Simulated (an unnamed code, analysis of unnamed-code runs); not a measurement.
# In_Li in LiF (Fm-3m): configuration coordinates and capture (+1/0), part 3 of 3

How strongly does a change of charge at In_Li couple to the lattice of LiF (Fm-3m)? We take a cell of 64 host atoms with 1 Li taken out and 1 In put in, with the states relaxed beforehand.

unnamed code; plane-wave PAW DFT, PBE; two charge states of a defect supercell on the line between their minima, with what follows for optical transitions and capture.

So far. Step 7 (The coupling): The largest couplings of the defect level to single states of the window: c1 (+4.29 eV) 0.28, c4 (+5.00 eV) 0.053, c8 (+6.81 eV) 0.035, c2 (+4.42 eV) 0.028, v5 (-4.30 eV) 0.019. Step 8 (Masses of the carriers): Second differences of the edge levels at 0.03 Å⁻¹, averaged as inverse masses over directions and degenerate bands, give 0.86 mₑ for electrons and 2.67 mₑ for holes (no spin–orbit coupling). They enter the Sommerfeld factor and the thermal velocity alone.

## Step 9: Capture of an electron, charge +1 to 0

Level of this step: capture-carriers on PBE curves and coupling: multiphonon capture in one effective mode (unnamed code).

The curves, the energy released (gap less level) and the coupling give the rate of capture by emission of many phonons. The lines are broadened by 0.8 of the final state's quantum from a parabola through all points (the command fits its own curves, starred points included); the degeneracy counts equivalent final structures from the two point groups; the ions beyond the cell enter as one more mode, at the host's longitudinal optical energy from its linear-response run.

cc1.electron.yaml

```yaml
curves:
  runs:
    initial: [cc1.qp1_M1.lm0.5.run, cc1.qp1_M1.lm0.25.run, cc1.qp1_M1.l0.run, cc1.qp1_M1.l0.25.run, cc1.qp1_M1.l0.5.run, cc1.qp1_M1.l0.75.run, cc1.qp1_M1.l1.run, cc1.qp1_M1.l1.25.run, cc1.qp1_M1.l1.5.run]
    final: [cc1.q0.lm0.5.run, cc1.q0.lm0.25.run, cc1.q0.l0.run, cc1.q0.l0.25.run, cc1.q0.l0.5.run, cc1.q0.l0.75.run, cc1.q0.l1.run, cc1.q0.l1.25.run, cc1.q0.l1.5.run]
    polar_host:
      electronic_epsilon: 2.05
      static_epsilon: 11.08
      phonon_energy: "76.7 meV"
energy_released: "4.373 eV"
coupling: 0.0526
coupling_at: final
degeneracy: 8
carrier:
  effective_mass: 0.865
  charge_ratio: -1
  epsilon: 11.08
temperatures: [100, 300, 350, 500, 600, 700]
broadening: "17.6 meV"
```

Launch:

```sh
$ dft capture-carriers cc1.electron.yaml
```

The log of the run:

```text
initial          Q = 3.8896 u^1/2 Å, phonon energy 0.02463 eV, fitted to 0.02443 eV r.m.s.
final            Q = -0.0526 u^1/2 Å, phonon energy 0.02113 eV, fitted to 0.06366 eV r.m.s.
crossing         none
off the line     0.0000 u^1/2 Å at the most
beyond the cell  phonon energy 0.07670 eV, Huang–Rhys factor 13.0158, in the rates and not in the crossing
volume           538.35 Å^3
   T (K)   rate (1/s)   Sommerfeld   C (cm^3/s)     σ (cm^2)
   100.0     3.4527e5     2.3647e1   4.3955e-15   6.0626e-22
   300.0     5.3991e6     1.3655e1   3.9690e-14   3.1606e-21
   350.0     1.3519e7     1.2644e1   9.2021e-14   6.7843e-21
   500.0     1.9454e8     1.0584e1   1.1084e-12   6.8372e-20
   600.0     9.3179e8     9.6664e0   4.8490e-12   2.7304e-19
   700.0     3.6633e9     8.9547e0   1.7660e-11   9.2065e-19
note: cc1.qp1_M1.l1.run: stability_check_not_made
```

It took 1 s on 4 threads of Arm Neoverse V2, shared host.

The same call with one choice changed, at 300 K:

```
                                                                change  C (cm³/s)  ratio to the first
                                                                  none   3.97e-14                   1
4.573 eV released, off the level's value on purpose (wrong on purpose)   2.18e-15               0.055
                                     a broadening of 1.2 phonon quanta   4.12e-14                 1.0
                  a broadening of 0.1 phonon quanta (wrong on purpose)   3.83e-14                0.97
```

The fitted parabolas miss points or take in starred ones, and a rate that needs many phonons depends steeply on them.

## Step 10: Capture of a hole, charge 0 to +1

The curves, the energy released (the level) and the coupling give the rate of capture by emission of many phonons. The lines are broadened by 0.8 of the final state's quantum from a parabola through all points (the command fits its own curves, starred points included); the degeneracy counts equivalent final structures from the two point groups; the ions beyond the cell enter as one more mode, at the host's longitudinal optical energy from its linear-response run.

cc1.hole.yaml

```yaml
curves:
  runs:
    initial: [cc1.q0.lm0.5.run, cc1.q0.lm0.25.run, cc1.q0.l0.run, cc1.q0.l0.25.run, cc1.q0.l0.5.run, cc1.q0.l0.75.run, cc1.q0.l1.run, cc1.q0.l1.25.run, cc1.q0.l1.5.run]
    final: [cc1.qp1_M1.lm0.5.run, cc1.qp1_M1.lm0.25.run, cc1.qp1_M1.l0.run, cc1.qp1_M1.l0.25.run, cc1.qp1_M1.l0.5.run, cc1.qp1_M1.l0.75.run, cc1.qp1_M1.l1.run, cc1.qp1_M1.l1.25.run, cc1.qp1_M1.l1.5.run]
    polar_host:
      electronic_epsilon: 2.05
      static_epsilon: 11.08
      phonon_energy: "76.7 meV"
energy_released: "4.455 eV"
coupling: 0.000806
coupling_at: initial
degeneracy: 1
carrier:
  effective_mass: 2.674
  charge_ratio: 0
  epsilon: 11.08
temperatures: [77, 250, 300, 350, 600, 700]
broadening: "19.5 meV"
```

Launch:

```sh
$ dft capture-carriers cc1.hole.yaml
```

The log of the run:

```text
initial          Q = 3.9490 u^1/2 Å, phonon energy 0.02113 eV, fitted to 0.06366 eV r.m.s.
final            Q = 0.0068 u^1/2 Å, phonon energy 0.02463 eV, fitted to 0.02443 eV r.m.s.
crossing         Q = 8.9322 u^1/2 Å, 1.3260 eV over the initial minimum, past the computed points
off the line     0.0000 u^1/2 Å at the most
[...]
volume           538.35 Å^3
   T (K)   rate (1/s)   Sommerfeld   C (cm^3/s)     σ (cm^2)
    77.0     1.3306e2     1.0000e0   7.1634e-20   1.9797e-26
   250.0     9.9779e3     1.0000e0   5.3716e-18   8.2387e-25
   300.0     3.3767e4     1.0000e0   1.8178e-17   2.5452e-24
   350.0     1.0182e5     1.0000e0   5.4814e-17   7.1052e-24
   600.0     4.8972e6     1.0000e0   2.6364e-15   2.6101e-22
   700.0     1.3118e7     1.0000e0   7.0622e-15   6.4731e-22
note: cc1.qp1_M1.l1.run: stability_check_not_made
```

Wall time 1 s (4 threads).

The fitted parabolas miss points or take in starred ones, and a rate that needs many phonons depends steeply on them.

## Step 11: Outcome

```json
{
 "level (plus 1/0) above the valence top": "4.45 eV",
 "ΔQ": "3.90 amu½ Å",
 "relaxation energy of charge plus 1": "1.04 eV",
 "relaxation energy of charge 0": "0.99 eV",
 "effective phonon of charge 0": "22 meV",
 "Huang–Rhys factor of charge 0": "45.1",
 "vertical level, plus 1 to 0": "6.34 eV above the valence top",
 "vertical level, 0 to plus 1": "2.51 eV above the valence top",
 "coupling to the filled band states v3": "8.1e-4 eV amu⁻½ Å⁻¹",
 "coupling to the empty band states c4": "0.053 eV amu⁻½ Å⁻¹"
}
```

What this shows: A change of charge +1/0 moves the atoms by ΔQ = 3.90 amu½ Å and the cell's lattice takes up 1.04 eV (charge +1) and 0.99 eV (charge 0). From the lower to the upper state's minimum the largest moves are 0.32 to 0.33 Å, by 3 F atoms, 2.5 Å from the defect's centre. From the cell's curves alone, an electron falling from the conduction bottom emits at 3.38 eV, and lifting it back takes 5.41 eV. For +1 to 0, the corrected one-particle levels (4.69 and 7.95 eV) miss the vertical level from total energies (6.34 eV) by up to 1.65 eV; PBE's curvature in the occupation and the error of the finite-size corrections both go into that miss. For 0 to +1, the corrected one-particle levels (4.23 and 0.80 eV) miss the vertical level from total energies (2.51 eV) by up to 1.72 eV; PBE's curvature in the occupation and the error of the finite-size corrections both go into that miss. With the corrections the emission is 2.49 eV, not 3.38: the difference comes from what the ions beyond the cell would take up later and the corrections and alignments at the two structures. The electron coefficient changes by a factor of 1.0 with a broadening of 1.2 phonon quanta. The command's parabolas miss the computed points by half a phonon quantum or more, or take in starred points, so crossing and rate of the electron are rough. Capture of an electron releases 4.37 eV; the fitted curves don't cross (the host's polar mode, which takes up energy too, isn't in these curves), and C is 4.0e-14 cm³/s at 300 K: of the order of radiative capture (about 1e-13 cm³/s). Along this line the defect level barely couples to the filled band states taken, so the printed hole coefficient (1.8e-17 cm³/s at 300 K) isn't taken as a result: other states of the band, or modes off this line, can couple more. The band states that the cell holds at the zone centre lie 0.32 eV farther apart than the gap, either because an edge doesn't fold onto this point or because the defect and the small cell push them apart; a coupling or rate may be that of a state off the edge. One coordinate stands for all modes. Where the curves cross high up or not at all, a rate falls steeply with the energy released, so the functional's gap error can move it by orders of magnitude. Ions beyond the cell can't answer the change of charge, so relaxation energies and S on the line, which come from uncorrected cell energies, are too small in ionic hosts, in small cells by a factor that can pass two. The runs told in this session's steps took 2.8 min of wall time together, on 4 threads. Keep in mind: sampling at the zone centre alone can move energies of charged and open-shell states by tenths of an eV or more in cells of this size; the images are only 8.1 Å apart; PBE makes the gap too small and tends to spread out bound carriers; spin–orbit coupling, which can matter with heavy atoms, is left out.

[Logs are printed without paths, hosts, clocks, repeated set-up lines and the standing remarks that a program may print on its own settings, such as how far it seeks lower states.]

[Hosts, paths, dates, database ids (printed as entryN), source tags and the programs' standing remarks are cut or masked in the printed files.]

[For some hosts the program warned that the k-mesh of the response run may be too coarse for force constants and the static dielectric constant; such warnings are not shown here.]
